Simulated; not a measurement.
# Collinear magnetic orders of AsRu, part 2 of 2

A self-consistent run ends on one state, which hangs on the start. Several orders of AsRu are therefore started and their energies compared.

Plane-wave spin-polarised DFT; first run at r²SCAN; each input names its own settings.

So far, largest site moment (μB): step 2 (order 1, typed as ferro ++++) 0.275; step 3 (order 2, typed as antiferro ++−−) 0.309.

### Step 4. Order 3, typed as antiferro +−+−

Level of this step: r²SCAN; plane-wave spin-polarised DFT, collinear, default PAW files, self-consistent single point.

A self-consistent run from these starting moments shows which magnetic state they lead to.

input.yaml

```yaml
crystal:
  lattice:
    - [5.7315034, 0.0, 0.0]
    - [0.0, 3.34277818, 0.0]
    - [0.0, 0.0, 6.36869092]
  atoms:
    - { symbol: As, position: [0.69622015, 0.25, 0.06990481] }
    - { symbol: As, position: [0.30377985, 0.75, 0.93009519] }
    - { symbol: As, position: [0.19622015, 0.25, 0.43009519] }
    - { symbol: As, position: [0.80377985, 0.75, 0.56990481] }
    - { symbol: Ru, position: [0.49457089, 0.25, 0.70446356], spin: 1.5 }
    - { symbol: Ru, position: [0.50542911, 0.75, 0.29553644], spin: -1.5 }
    - { symbol: Ru, position: [0.99457089, 0.25, 0.79553644], spin: 1.5 }
    - { symbol: Ru, position: [0.00542911, 0.75, 0.20446356], spin: -1.5 }
magnetization:
  spin_polarized: true
kpoints:
  mp_grid: { grid: [8, 12, 6] }
hamiltonian:
  xc: r2scan
scf:
  occupations: { method: fermi_dirac, width: 0.05 }
  lower_state_search: "off"
checkpoint:
  write: ground.run
  compress: false
  write_wavefunctions: false
  write_every: 100000
```

Command:

```bash
> dft run input.yaml --threads 4 --pin off --max-ram 8192MiB --backend cpu --events-out ev --progress --plain --runs-dir out
```

Numbers of over 12 decimals in the logs are rounded to 6 here.

Log:

```text
[...]
Crystal: 8 atoms, lattice volume = 122.019 Å³
Basis set: ecut = 500 eV, 3075 PW (Γ), exchange–correlation on 180×100×192 points (64 copies of the dense FFT grid, shifted against one another)
Bands: 78, of which v1, the nominal top of the filled ones, is band 62 counted from 1 (61 counted from 0)
Symmetry: 4 space group operations
[...]
Per-site moments (μB) at R_I (Å): [(-0.010435, 1.008509), (0.010435, 1.008509), (-0.010435, 1.008509), (0.010435, 1.008509), (0.319763, 1.008509), (-0.319763, 1.008509), (0.319763, 1.008509), (-0.319763, 1.008509)]
Free energy (F): -43023.601481 eV
[...]
Internal energy: -43023.588393 eV  (E = F + TS)
E sigma→0 (E₀):  -43023.594937 eV
Entropy (-TS):   -0.013089 eV (-1.636 meV/atom)
Fermi energy:    18.211634 eV
[...]
[key lines of the parts left out:]
SCF converged after 18 iterations
Magnetization: -0.0000 μB (62.0000 up, 62.0000 down)
```

Run time: 4.2 min. Hardware: 4 threads of Arm Neoverse V2, shared host; peak memory 2.4 GiB; 17 min of CPU time.

Site moment by atom:

| atom | site moment (μB) |
| --- | --- |
| As1 | -0.010 |
| As2 | 0.010 |
| As3 | -0.010 |
| As4 | 0.010 |
| Ru5 | 0.320 |
| Ru6 | -0.320 |
| Ru7 | 0.320 |
| Ru8 | -0.320 |

The run ends antiferromagnetic, with moments up to 0.320 μB, 5.60 meV an atom below the first run in free energy.

### Step 5. Start 4: antiferro q=(1/2,0,0) +−+−−+−+

Wavevectors q are in fractions of the reciprocal vectors of the first cell as typed.

The cell is doubled to 16 atoms to hold this order.

input.yaml

```yaml
crystal:
  lattice:
    - [11.4630068, 0.0, 0.0]
    - [0.0, 3.34277818, 0.0]
    - [0.0, 0.0, 6.36869092]
  atoms:
    - { symbol: As, position: [0.348110075, 0.25, 0.06990481] }
    - { symbol: As, position: [0.848110075, 0.25, 0.06990481] }
    - { symbol: As, position: [0.151889925, 0.75, 0.93009519] }
    - { symbol: As, position: [0.651889925, 0.75, 0.93009519] }
    - { symbol: As, position: [0.098110075, 0.25, 0.43009519] }
    - { symbol: As, position: [0.598110075, 0.25, 0.43009519] }
    - { symbol: As, position: [0.401889925, 0.75, 0.56990481] }
    - { symbol: As, position: [0.901889925, 0.75, 0.56990481] }
    - { symbol: Ru, position: [0.247285445, 0.25, 0.70446356], spin: 1.5 }
    - { symbol: Ru, position: [0.747285445, 0.25, 0.70446356], spin: -1.5 }
    - { symbol: Ru, position: [0.252714555, 0.75, 0.29553644], spin: 1.5 }
    - { symbol: Ru, position: [0.752714555, 0.75, 0.29553644], spin: -1.5 }
    - { symbol: Ru, position: [0.497285445, 0.25, 0.79553644], spin: -1.5 }
    - { symbol: Ru, position: [0.997285445, 0.25, 0.79553644], spin: 1.5 }
    - { symbol: Ru, position: [0.002714555, 0.75, 0.20446356], spin: -1.5 }
    - { symbol: Ru, position: [0.502714555, 0.75, 0.20446356], spin: 1.5 }
magnetization:
  spin_polarized: true
kpoints:
  mp_grid: { grid: [4, 12, 6] }
hamiltonian:
  xc: r2scan
scf:
  occupations: { method: fermi_dirac, width: 0.05 }
  lower_state_search: "off"
checkpoint:
  write: ground.run
  compress: false
  write_wavefunctions: false
  write_every: 100000
```

Log:

```text
[...]
Crystal: 16 atoms, lattice volume = 244.037 Å³
Basis set: ecut = 500 eV, 6159 PW (Γ), exchange–correlation on 360×100×192 points (64 copies of the dense FFT grid, shifted against one another)
Bands: 156, of which v1, the nominal top of the filled ones, is band 124 counted from 1 (123 counted from 0)
Symmetry: 4 space group operations
[...]
k-points: 98 of 288
[...]
Free energy (F): -86047.148591 eV
[...]
Internal energy: -86047.111630 eV  (E = F + TS)
E sigma→0 (E₀):  -86047.130111 eV
Entropy (-TS):   -0.036961 eV (-2.310 meV/atom)
Fermi energy:    18.249394 eV
[...]
[key lines of the parts left out:]
SCF converged after 19 iterations
Magnetization: 0.0000 μB (124.0000 up, 124.0000 down)
```

It took 3.5 min on 4 threads; peak memory 5.3 GiB; 14 min of CPU time.

The run ends antiferromagnetic, with moments up to 0.319 μB, 2.20 meV an atom below the first run in free energy.

### Step 6. Energies of the orders

Lowest of the starts tried; no proof of the ground state. Ranking, by row:

| typed order | final state | order kept | energy over the lowest (meV an atom) | energy (meV a magnetic atom) | largest moment (μB) | net moment (μB a cell) | atoms |
| --- | --- | --- | --- | --- | --- | --- | --- |
| antiferro +-+- | antiferromagnetic | yes | 0 | 0 | 0.32 | 0 | 8 |
| antiferro q=(1/2,0,0) +-+--+-+ | antiferromagnetic | yes | 3.398 | 6.796 | 0.319 | 0 | 16 |
| antiferro ++-- | antiferromagnetic | yes | 4.373 | 8.747 | 0.309 | 0 | 8 |
| ferro ++++ | ferromagnetic | yes | 5.599 | 11.2 | 0.275 | 1.195 | 8 |

### Step 7. Outcome

```
lowest state found                : antiferromagnetic (typed antiferro +−+−)
largest site moment in that state : 0.320 μB
net moment a cell in that state   : 0 μB
next state                        : antiferromagnetic, 6.80 meV a magnetic atom higher
```

Of the runs that finished, the antiferromagnetic state from the start «antiferro +−+−» lies lowest, with moments up to 0.320 μB, 6.8 meV a magnetic atom below the next, another antiferromagnetic state. The moment on Ru5 and its copies runs from 0.27 to 0.320 μB over the orders, a modest change.

Caveats: Only free energies at a smearing of 0.05 eV are compared; with states at the Fermi level the differences shift at zero width. Only 4 distinct collinear end states were compared; further patterns, canted and longer-period orders are not in the ranking. The cell is a computed entry of a database, at its computed volume; whether it is the phase that this substance takes at low temperature was not checked, so the results belong to this structure alone. The self-consistent state leaves out spin–orbit coupling, though moments sit on 4d or 5d atoms. The program's own search for lower states was off in the run that this rests on.

[Logs and program files are shortened in this print: banners, set-up blocks, solver, clock and traceback lines can be left out without a mark of their own.]

[Logs are printed without paths, hosts, clocks, repeated set-up lines and the standing remarks that a program may print on its own settings, such as how far it seeks lower states.]

[Hosts, paths, dates, database ids (printed as entryN), source tags and the programs' standing remarks are cut or masked in the printed files.]

[Where a cell is said to come from a database of computed structures, the database is the Materials Project.]
